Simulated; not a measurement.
# Bilayer HgIBr: surface electronic structure, part 3 of 6

How far below the vacuum do the levels of bilayer HgIBr lie, and where along the normal do they sit?

DFT, PBEsol, plane-wave PAW, default files, scalar-relativistic (the session's first sound run).

So far, ionisation potential, upper face (eV): step 3 (relaxing the atoms) 5.90.

## 4. Layer-resolved bands, DOS and potential (continued)

This run's widths, added to any smearing of the DOS itself: Gaussian 0.6 eV, Lorentzian 0.1 eV. Intensity against binding energy, zero at the valence-band maximum; values in % of the maximum within 13 eV:

```
binding energy (eV)  21.2 eV   60 eV  1486.7 eV  2150 eV  8047.8 eV
               -1.0     1.11  0.0836      0.336    0.316      0.356
               -0.5     5.29   0.214       1.56     1.48       1.76
                0.0     37.2    1.16       10.6     10.1       11.9
                0.5     75.6    3.10       19.3     17.8       19.6
                1.0     99.1    4.64       22.7     20.5       21.3
                1.5     66.3    2.68       15.3     13.8       14.0
                2.0     58.1    2.02       13.5     12.2       12.7
                2.5     63.5    2.32       13.7     12.2       12.4
                3.0     34.6    1.53       8.27     7.54       8.51
                3.5     16.6    2.00       7.78     7.70       11.4
                4.0     19.6    4.65       9.43     9.15       12.7
                4.5     10.7    4.11       7.59     7.52       9.23
                5.0     10.7    12.3       30.6     31.8       34.5
                5.5     29.9    55.7       78.3     79.6       82.6
                6.0     44.8    99.5       96.8     96.3       95.6
                6.5     30.8    61.0       53.9     53.1       52.1
                7.0     11.3    18.9       16.2     15.8       15.6
                7.5     1.34    2.19       2.03     2.00       2.01
                8.0    0.458   0.687      0.716    0.709      0.743
                8.5    0.289   0.398      0.445    0.442      0.486
                9.0    0.208   0.268      0.325    0.323      0.381
                9.5    0.160   0.198      0.270    0.269      0.352
               10.0    0.129   0.159      0.263    0.263      0.401
               10.5        -   0.149      0.376    0.381      0.722
               11.0        -   0.336       2.45     2.53       5.97
               11.5        -    1.80       11.0     11.3       26.4
               12.0        -    3.79       13.0     12.8       27.7
               12.5        -   0.894       2.96     2.92       6.17
               13.0        -   0.257       2.83     2.95       6.41
               13.5        -   0.683       9.15     9.53       20.7
               14.0        -    2.15       11.7     11.6       22.5
               14.5        -    1.35       6.62     6.52       12.4
               15.0        -   0.133      0.587    0.581       1.10
               15.5        -  0.0497      0.172    0.171      0.313
               16.0        -  0.0356      0.105    0.105      0.185
```

Maxima picked by a test of local sharpness, so broad peaks and shoulders can be missing; peaks within 0.45 eV of a curve's cut are left out. Valence peaks, by row:

```
photon energy (eV)  binding energy (eV)  height (% of the maximum within 13 eV)  main shell  its share (%)
              21.2                    6                                   44.97       Hg 5d          82.01
              21.2                 4.05                                   19.86       Br 4p          46.62
              21.2                 2.45                                   64.19       Br 4p          56.41
              21.2               0.9497                                     100        I 5p          53.99
                60                 5.95                                     100       Hg 5d          99.84
                60                 4.15                                   5.114       Hg 5d          90.84
                60               0.9497                                   4.711       Hg 5d          55.29
              1487                14.15                                   12.58       Br 4s          92.03
              1487                11.85                                   14.15        I 5s           90.4
              1487                 5.85                                     100       Hg 5d             98
              1487                 4.05                                   9.495       Hg 5d          44.61
              1487                  2.4                                   13.92       Br 4p          48.15
              1487               0.8997                                   23.02        I 5p          49.46
              2150                14.15                                   12.41       Br 4s          91.98
              2150                11.85                                   14.07        I 5s          90.34
              2150                 5.85                                     100       Hg 5d          98.13
              2150                 4.05                                   9.196       Hg 5d          45.94
              2150               0.8997                                   20.89        I 5p          51.12
              8048                14.15                                    23.7       Br 4s          94.26
              8048                13.55                                   20.91       Br 4s           93.8
              8048                 11.8                                   31.22        I 5s          93.93
              8048                 5.85                                     100       Hg 5d           97.3
              8048                 3.95                                   12.81       Hg 6s          37.45
              8048               0.8997                                   21.89        I 5p          61.24
```

From the valence-band maximum. Table of planar mean, electrostatic potential by z:

```
z (Å)  planar mean, electrostatic potential (eV)
    0                                       6.45
    1                                       6.89
    2                                       7.00
    3                                       7.00
    4                                       7.00
    5                                       7.00
    6                                       6.95
    7                                       5.81
    8                                      -3.19
    9                                      -1.07
   10                                      -2.31
   11                                      0.655
   12                                       2.51
   13                                       3.86
   14                                      -3.87
   15                                      -3.01
   16                                      -1.86
   17                                      0.563
   18                                       3.68
   19                                       5.79
   20                                       5.89
   21                                       5.90
   22                                       5.90
   23                                       5.90
   24                                       6.00
```

Shapes are the site's partial DOS without matrix elements, which overweights lines from ligand s bands. The intensity by emission energy less the core level's binding energy, zero at the valence-band maximum; read off at these points; values in % of the unpolarised maximum:

```
emission energy less the core level's binding energy (eV)  Br K-beta valence  Br K-beta valence, E along x  Br K-beta valence, E along y  Br K-beta valence, E along z  Br L3-N1
                                                   -16.00               1.28                          1.29                          1.26                          1.31      8.93
                                                   -15.50               1.41                          1.41                          1.36                          1.44      15.1
                                                   -15.00               1.55                          1.56                          1.49                          1.60      30.0
                                                   -14.50               1.72                          1.73                          1.64                          1.80      67.4
                                                   -14.00               1.90                          1.90                          1.79                          1.99      99.1
                                                   -13.50               2.06                          2.07                          1.95                          2.17      95.9
                                                   -13.00               2.23                          2.23                          2.12                          2.33      54.6
                                                   -12.50               2.43                          2.43                          2.32                          2.53      25.1
                                                   -12.00               2.67                          2.68                          2.56                          2.78      14.4
                                                   -11.50               2.96                          2.98                          2.85                          3.05      9.52
                                                   -11.00               3.28                          3.33                          3.16                          3.35      6.20
                                                   -10.50               3.68                          3.77                          3.55                          3.73      4.27
                                                   -10.00               4.20                          4.33                          4.04                          4.23      3.19
                                                    -9.50               4.88                          5.07                          4.68                          4.89      2.53
                                                    -9.00               5.79                          6.07                          5.51                          5.80      2.12
                                                    -8.50               7.05                          7.46                          6.64                          7.05      1.89
                                                    -8.00               8.82                          9.44                          8.20                          8.82      1.88
                                                    -7.50               11.3                          12.2                          10.4                          11.3      2.27
                                                    -7.00               14.5                          15.8                          13.2                          14.5      3.55
                                                    -6.50               17.8                          19.2                          16.3                          17.8      4.65
                                                    -6.00               20.4                          21.7                          19.0                          20.4      4.13
                                                    -5.50               22.9                          24.1                          21.7                          22.8      2.55
                                                    -5.00               26.7                          28.0                          25.5                          26.6      1.80
                                                    -4.50               33.0                          34.5                          31.5                          32.9      1.80
                                                    -4.00               41.9                          43.6                          39.9                          42.1      2.19
                                                    -3.50               53.2                          54.9                          51.1                          53.4      2.13
                                                    -3.00               67.1                          68.9                          65.7                          66.6      1.55
                                                    -2.50               81.4                          83.0                          82.2                          79.1      1.14
                                                    -2.00               92.8                          93.0                          96.8                          88.7     0.960
                                                    -1.50               99.3                          96.6                           106                          95.4     0.755
                                                    -1.27              100.0                          95.8                           107                          97.0     0.681
                                                    -1.17               99.7                          94.9                           107                          97.3     0.656
                                                    -1.00               98.4                          92.5                           106                          96.9     0.622
                                                    -0.50               87.8                          80.0                          94.3                          88.9     0.562
                                                     0.00               69.4                          62.1                          74.5                          71.6     0.475
                                                     0.50               50.1                          44.6                          53.7                          51.9     0.357
                                                     1.00               35.2                          31.5                          37.6                          36.4     0.292
```

The spectra weight each projected shell by its atomic cross section (Dirac–Hartree–Slater) and angular factor, for linear light with the analyser at 10° from the polarisation. Broadening, on top of any smearing of the DOS itself: a Gaussian of 0.6 eV and a Lorentzian of 0.1 eV plus 0 times the binding energy (full widths), Fermi edge at 300 K. Each atom is damped by exp[−depth/(λ cos θ)], θ = 45° from the normal, λ from the universal curve. Curves are cut 10 eV under the photon energy, above any shell that the free atom's threshold puts out of reach, or at the lower edge of the window: 10.5 eV at 21.2 eV, 16.1 eV at 60 eV, 16.1 eV at 1486.7 eV, 16.1 eV at 2150 eV and 16.1 eV at 8047.8 eV. A star in tables and legends marks shells that hold the states left over by the projection (0.8 % of the filled ones), a stand-in for orbitals that the files don't project on. Dipole terms alone, which is rough above 3 keV; no background, satellites or final-state effects.

Share of each shell in the spectrum's area (%), by photon energy:

```
shell  21.2 eV  60 eV  1486.7 eV  2150 eV  8047.8 eV
 I 5s      0.0    1.8        6.2      6.3       12.4
 I 5p     40.2    2.4       12.0     11.6       12.7
Hg 6s      0.2    0.0        1.0      1.1        2.9
Hg 5d     17.6   93.9       63.3     64.8       54.5
Br 4s      0.0    1.0        6.5      6.7       11.7
Br 4p     41.7    0.7       10.9      9.3        5.7
```

Cross sections used, in Mb an electron:

```
shell  21.2 eV  60 eV  1486.7 eV  2150 eV  8047.8 eV
 I 5s        -  0.063     9.6e-4   4.9e-4     3.8e-5
 I 5p      1.9  0.062     7.5e-4   3.7e-4     1.8e-5
Hg 6s     0.13  0.013     3.3e-4   1.8e-4     1.7e-5
Hg 5d      1.9    1.6     0.0028   0.0014     4.7e-5
Br 4s        -  0.093     0.0013   6.3e-4     3.9e-5
Br 4p      3.2  0.057     8.7e-4   3.7e-4     9.9e-6
```

Regions along c: top from 14.6 to 21.0 Å, middle from 10.4 to 14.6 Å, bottom from 4.0 to 10.4 Å.

States with weight above 0.08 nearest the zero at S of the zone, within the window kept, -6.8 to 6.2 eV (levels that the program groups as degenerate share a row):

```
E (eV)  weight, total  weight, top  weight, middle  weight, bottom
 -2.56           1.00         0.47            0.37            0.16
 -2.25           1.00         0.12            0.42            0.46
 -1.90           1.00         0.12            0.31            0.57
 -1.23           1.00         0.26            0.63            0.11
 -0.94           1.00         0.52            0.33            0.14
 -0.59           1.00         0.59            0.17            0.24
 -0.53           1.00         0.29            0.11            0.60
 -0.19           1.00         0.07            0.47            0.45
  0.00           1.00         0.03            0.60            0.37
  2.24           1.00         0.64            0.32            0.04
```

States with weight above 0.08 nearest the zero at Γ of the zone, within the window kept, -6.8 to 6.2 eV (levels that the program groups as degenerate share a row):

```
E (eV)  weight, total  weight, top  weight, middle  weight, bottom
 -1.77           1.00         0.07            0.50            0.43
 -1.26           1.00         0.10            0.89            0.00
 -0.94           1.00         0.18            0.51            0.31
 -0.66           1.00         1.00            0.00            0.00
 -0.56           1.00         0.86            0.04            0.10
 -0.52           1.00         0.00            0.01            0.99
 -0.46           1.00         0.11            0.17            0.72
 -0.17           1.00         0.01            0.86            0.13
 -0.06           1.00         0.02            0.68            0.30
  2.06           1.00         0.56            0.33            0.12
```

States with weight above 0.08 nearest the zero at N of the zone, within the window kept, -6.8 to 6.2 eV (levels that the program groups as degenerate share a row):

```
E (eV)  weight, total  weight, top  weight, middle  weight, bottom
 -2.67           1.00         0.13            0.40            0.47
 -2.45           1.00         0.42            0.56            0.02
 -1.83           1.00         0.41            0.43            0.16
 -1.75           1.00         0.10            0.32            0.57
 -1.39           1.00         0.05            0.29            0.66
 -1.04           1.00         0.57            0.30            0.13
 -0.81           1.00         0.67            0.25            0.09
 -0.34           1.00         0.05            0.49            0.46
 -0.22           1.00         0.05            0.36            0.59
  2.11           1.00         0.67            0.32            0.01
```

States with weight above 0.08 nearest the zero at P of the zone, within the window kept, -6.8 to 6.2 eV (levels that the program groups as degenerate share a row):

```
E (eV)  weight, total  weight, top  weight, middle  weight, bottom
 -2.67           1.00         0.13            0.40            0.47
 -2.45           1.00         0.42            0.56            0.02
 -1.83           1.00         0.41            0.43            0.16
 -1.75           1.00         0.10            0.32            0.57
 -1.39           1.00         0.05            0.29            0.66
 -1.04           1.00         0.57            0.30            0.13
 -0.81           1.00         0.67            0.25            0.09
 -0.34           1.00         0.05            0.49            0.46
 -0.22           1.00         0.05            0.36            0.59
  2.11           1.00         0.67            0.32            0.01
```

The largest force component on a free atom is 0.072 eV/Å. The relaxation held a dispersion term that this run leaves out, so the two needn't agree; the term doesn't enter the levels.

The run (SCF, states at listed k-points, fields at the nuclei and DOS, PBEsol, HgIBr, 6 atoms, k-mesh 6×6×1, cutoff 420 eV) took 44 s on 4 threads of Intel Xeon Platinum 8259CL at 2.50GHz (Skylake/Cascade Lake), shared host.

[end of part 3 of 6]

[Logs are printed without paths, hosts, clocks, repeated set-up lines and the standing remarks that a program may print on its own settings, such as how far it seeks lower states.]

[Hosts, paths, dates, database ids (printed as entryN), source tags and the programs' standing remarks are cut or masked in the printed files.]

[Maps of the electrostatic potential energy from the program leave out the sawtooth potential of an applied field or a dipole correction, so their vacuum need not be flat; work functions include it.]
